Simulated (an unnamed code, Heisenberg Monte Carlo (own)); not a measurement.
## La2MnCoO6: a mean-field model with two kinds of site, by hand

Given the couplings of La2MnCoO6, at what temperature do the two kinds of site order in mean field, and which carries the larger order?

Main program and level: unnamed code; PBEsol with U = 3.5 eV on Co d and U = 4 eV on Mn d; plane-wave spin-polarised DFT, collinear, default PAW files, exchange couplings from one run's states.

In doubt: couplings from runs with rigid moments are approximate, which bears on exchange couplings and what follows from them.

## 1. Set-up

The structure is monoclinic, space group P2_1/c (No. 14). The conventional cell has a = 5.583 Å, b = 5.552 Å, c = 9.654 Å, α = 90.00°, β = 125.28°, γ = 90.00°. La has 9 O at 2.42 to 3.05 Å nearest. Mn has 6 O at 1.95 to 1.96 Å nearest. Nearest to Co lie 6 O at 2.06 to 2.08 Å. Nearest to O lie 1 Mn at 1.96 Å and 1 Co at 2.08 Å and 3 La at 2.42 to 3.05 Å. O has 1 Mn at 1.95 Å and 1 Co at 2.07 Å and 3 La at 2.45 to 2.80 Å nearest. Nearest to O lie 1 Mn at 1.96 Å and 1 Co at 2.06 Å and 3 La at 2.45 to 2.80 Å. Farther neighbours and most contacts between anions are not listed.

## 2. The couplings

Input file input.yaml:

```yaml
crystal:
  lattice:
    - [5.582891, 0.0, 0.0]
    - [0.0, 5.55215, 0.0]
    - [-5.575773, 0.0, 7.880801]
  atoms:
    - { symbol: La, position: [0.742354, 0.531699, 0.24909] }
    - { symbol: La, position: [0.742354, 0.968301, 0.74909] }
    - { symbol: La, position: [0.257646, 0.468301, 0.75091] }
    - { symbol: La, position: [0.257646, 0.031699, 0.25091] }
    - { symbol: Mn, position: [0.0, 0.0, 0.5], spin: 3.0 }
    - { symbol: Mn, position: [0.0, 0.5, 0.0], spin: 3.0 }
    - { symbol: Co, position: [0.5, 0.5, 0.5], spin: 2.4 }
    - { symbol: Co, position: [0.5, 0.0, 0.0], spin: 2.4 }
    - { symbol: O, position: [0.832933, 0.989304, 0.257765] }
    - { symbol: O, position: [0.832933, 0.510696, 0.757765] }
    - { symbol: O, position: [0.167067, 0.010696, 0.742235] }
    - { symbol: O, position: [0.167067, 0.489304, 0.242235] }
    - { symbol: O, position: [0.685652, 0.789508, 0.459781] }
    - { symbol: O, position: [0.685652, 0.710492, 0.959781] }
    - { symbol: O, position: [0.314348, 0.210492, 0.540219] }
    - { symbol: O, position: [0.314348, 0.289508, 0.040219] }
    - { symbol: O, position: [0.249525, 0.777534, 0.040278] }
    - { symbol: O, position: [0.249525, 0.722466, 0.540278] }
    - { symbol: O, position: [0.750475, 0.222466, 0.959722] }
    - { symbol: O, position: [0.750475, 0.277534, 0.459722] }
magnetization:
  spin_polarized: true
kpoints:
  mp_grid: { grid: [6, 4, 4] }
  band_path:
    path:
      - [0.0, 0.0, 0.0]
      - [0.0, 0.5, 0.0]
      - [0.0, 0.5, 0.5]
      - [0.0, 0.0, 0.5]
      - [0.0, 0.0, 0.0]
      - [-0.5, 0.0, 0.5]
      - [-0.5, 0.5, 0.5]
    npoints: 11
hamiltonian:
  xc: pbesol
  hubbard:
    sites:
      - { species: Co, l: d, u_eff: 3.5, starting_ns: occupation_matrices }
      - { species: Mn, l: d, u_eff: 4.0, starting_ns: occupation_matrices }
    projectors: ortho-atomic
scf:
  occupations: { method: fermi_dirac, width: 0.1 }
  lower_state_search: "off"
output:
  write_bands: true
  eigenstates:
    nscf_kmesh: { grid: [6, 6, 4] }
    top_band: c180
    exchange_couplings: { magnetic: [{ species: Mn }, { species: Co }] }
checkpoint:
  read: ground.run
```

Launch:

```console
$ dft run input.yaml --threads 16 --pin off --max-ram 30720MiB --backend cpu --events-out ev --progress --plain --runs-dir out
```

Numbers of over 12 decimals in the logs are rounded to 6 here.

Output:

```text
[...]
k-point 1 ↑: bands = [... 86 lower, 10.3530, 10.4662, 10.4864, 10.5857, 10.6693, 10.7212, 10.7642, 10.8161, ... 22 higher]
  k-point 2 ↑: bands = [... 86 lower, 10.3977, 10.3977, 10.5245, 10.5245, 10.7311, 10.7311, 10.7669, 10.7669, ... 22 higher]
  k-point 41 ↓: bands = [... 86 lower, 14.3505, 14.3505, 14.7025, 14.7025, 14.7976, 14.7976, 15.0523, 15.0523, ... 22 higher]
Occupation matrices written to <dir>
[key lines of the parts left out:]
SCF converged after 17 iterations
Magnetization: 12.0005 μB (96.0002 up, 83.9998 down)
Free energy (F): -49310.689304 eV
Fermi energy:    12.137225 eV
```

The job ended after 18 min (16 threads of Arm Neoverse V2, shared host; peak memory 8.4 GiB; 4.7 h of CPU time).

This run about the ferromagnetic state, at constrained moments, gave the couplings below, with E = −Σ J_ij e_i·e_j over ordered pairs of unit vectors. The magnetic atoms fall into two kinds: Mn(A) (Mn5 and Mn6) and Co(B) (Co7 and Co8). For one atom of each kind the table lists the shells whose term z × |J| reaches 2 % of the larger total from either end (a cut chosen so that the result stays within 4 % of the full sum); s is +1 for parallel and −1 for opposed moments in this state.

| from | to | distance (Å) | z | s | J (meV) | z s J (meV) |
| --- | --- | --- | --- | --- | --- | --- |
| Mn(A) | Mn(A) | 5.57 | 8 | +1 | -0.195 | -1.56 |
| Mn(A) | Co(B) | 3.94 | 2 | +1 | 12.4 | 24.8 |
| Mn(A) | Co(B) | 3.94 | 2 | +1 | 11.9 | 23.8 |
| Mn(A) | Co(B) | 3.94 | 2 | +1 | 11 | 22 |
| Co(B) | Mn(A) | 3.94 | 2 | +1 | 12.4 | 24.8 |
| Co(B) | Mn(A) | 3.94 | 2 | +1 | 11.9 | 23.8 |
| Co(B) | Mn(A) | 3.94 | 2 | +1 | 11 | 22 |
| Co(B) | Co(B) | 7.87 | 2 | +1 | -0.823 | -1.65 |
| Co(B) | Co(B) | 7.87 | 2 | +1 | -0.749 | -1.50 |

## 3. The molecular fields

Let m_A and m_B be the thermal means along each atom's own direction. Each pair counts twice, so an atom of kind a feels h_a = 2 Σ_b M_ab m_b, with M_ab the sum of z s J from a to the atoms of kind b. For classical unit spins m_a ≈ h_a/(3 k_BT) near the transition, so order sets in where k_BT = (2/3) λ, with λ the largest eigenvalue of M.

| M (meV) | to Mn(A) | to Co(B) |
| --- | --- | --- |
| from Mn(A) | -1.56 | 70.6 |
| from Co(B) | 70.6 | -3.144 |

λ = (M_AA + M_BB)/2 + √[((M_AA − M_BB)/2)² + M_AB M_BA] = -2.352 + √[(0.792)² + 4984] = 68.3 meV, so T = 2 × 68.25 / (3 × 0.08617) = 528 K. The program, with all shells, gives 518 K.

## 4. What came out

| Quantity | Value |
| --- | --- |
| largest eigenvalue of M | 68.3 meV |
| mean-field temperature by hand | 528 K |
| mean-field temperature of the program | 518 K |

In words: The 2 × 2 matrix gives a mean-field temperature of 528 K, 1.9 % from the program's value. The eigenvector has m_B/m_A = 0.99: just below the transition both kinds order alike. With fluctuations the other estimates are 325 K by Tyablikov, 351 K by Monte Carlo (own code), smoothed heat-capacity peak and 386 K by its susceptibility peak.

What this leaves open: On simple test lattices, Monte Carlo cells of this size put the heat-capacity peak about 5 % under the transition. Couplings at another state differ pair by pair by 16 % of their summed size (both at rigid moments); this tests the other formula, not the couplings tabled. In sibling runs with other settings (the kind of rotation, the Hubbard U, the functional and Hund's J; 6 of 6 at rigid moments) the mean-field temperature, where this order stays the lowest by its couplings, runs from 390 to 647 K. This exercise is set only for crystals whose listed pairs give the program's mean-field value within 4 %, so that agreement is no test of the method. Temperatures are for classical spins of fixed length. The cell is a computed entry of a database, at its computed volume; whether it is the phase that this substance takes at low temperature was not checked, so the results belong to this structure alone. Left out of this account: 1 Monte Carlo run that failed a check (kept pairs that miss the full mean field or do not join the spins in all directions, a cold end out of equilibrium, or a doubtful anisotropy). The program's own search for lower states was off in the run that this rests on.

[Logs and program files are shortened in this print: banners, set-up blocks, solver, clock and traceback lines can be left out without a mark of their own.]

[Logs are printed without paths, hosts, clocks, repeated set-up lines and the standing remarks that a program may print on its own settings, such as how far it seeks lower states.]

[Hosts, paths, dates, database ids (printed as entryN), source tags and the programs' standing remarks are cut or masked in the printed files.]

[Where a cell is said to come from a database of computed structures, the database is the Materials Project.]
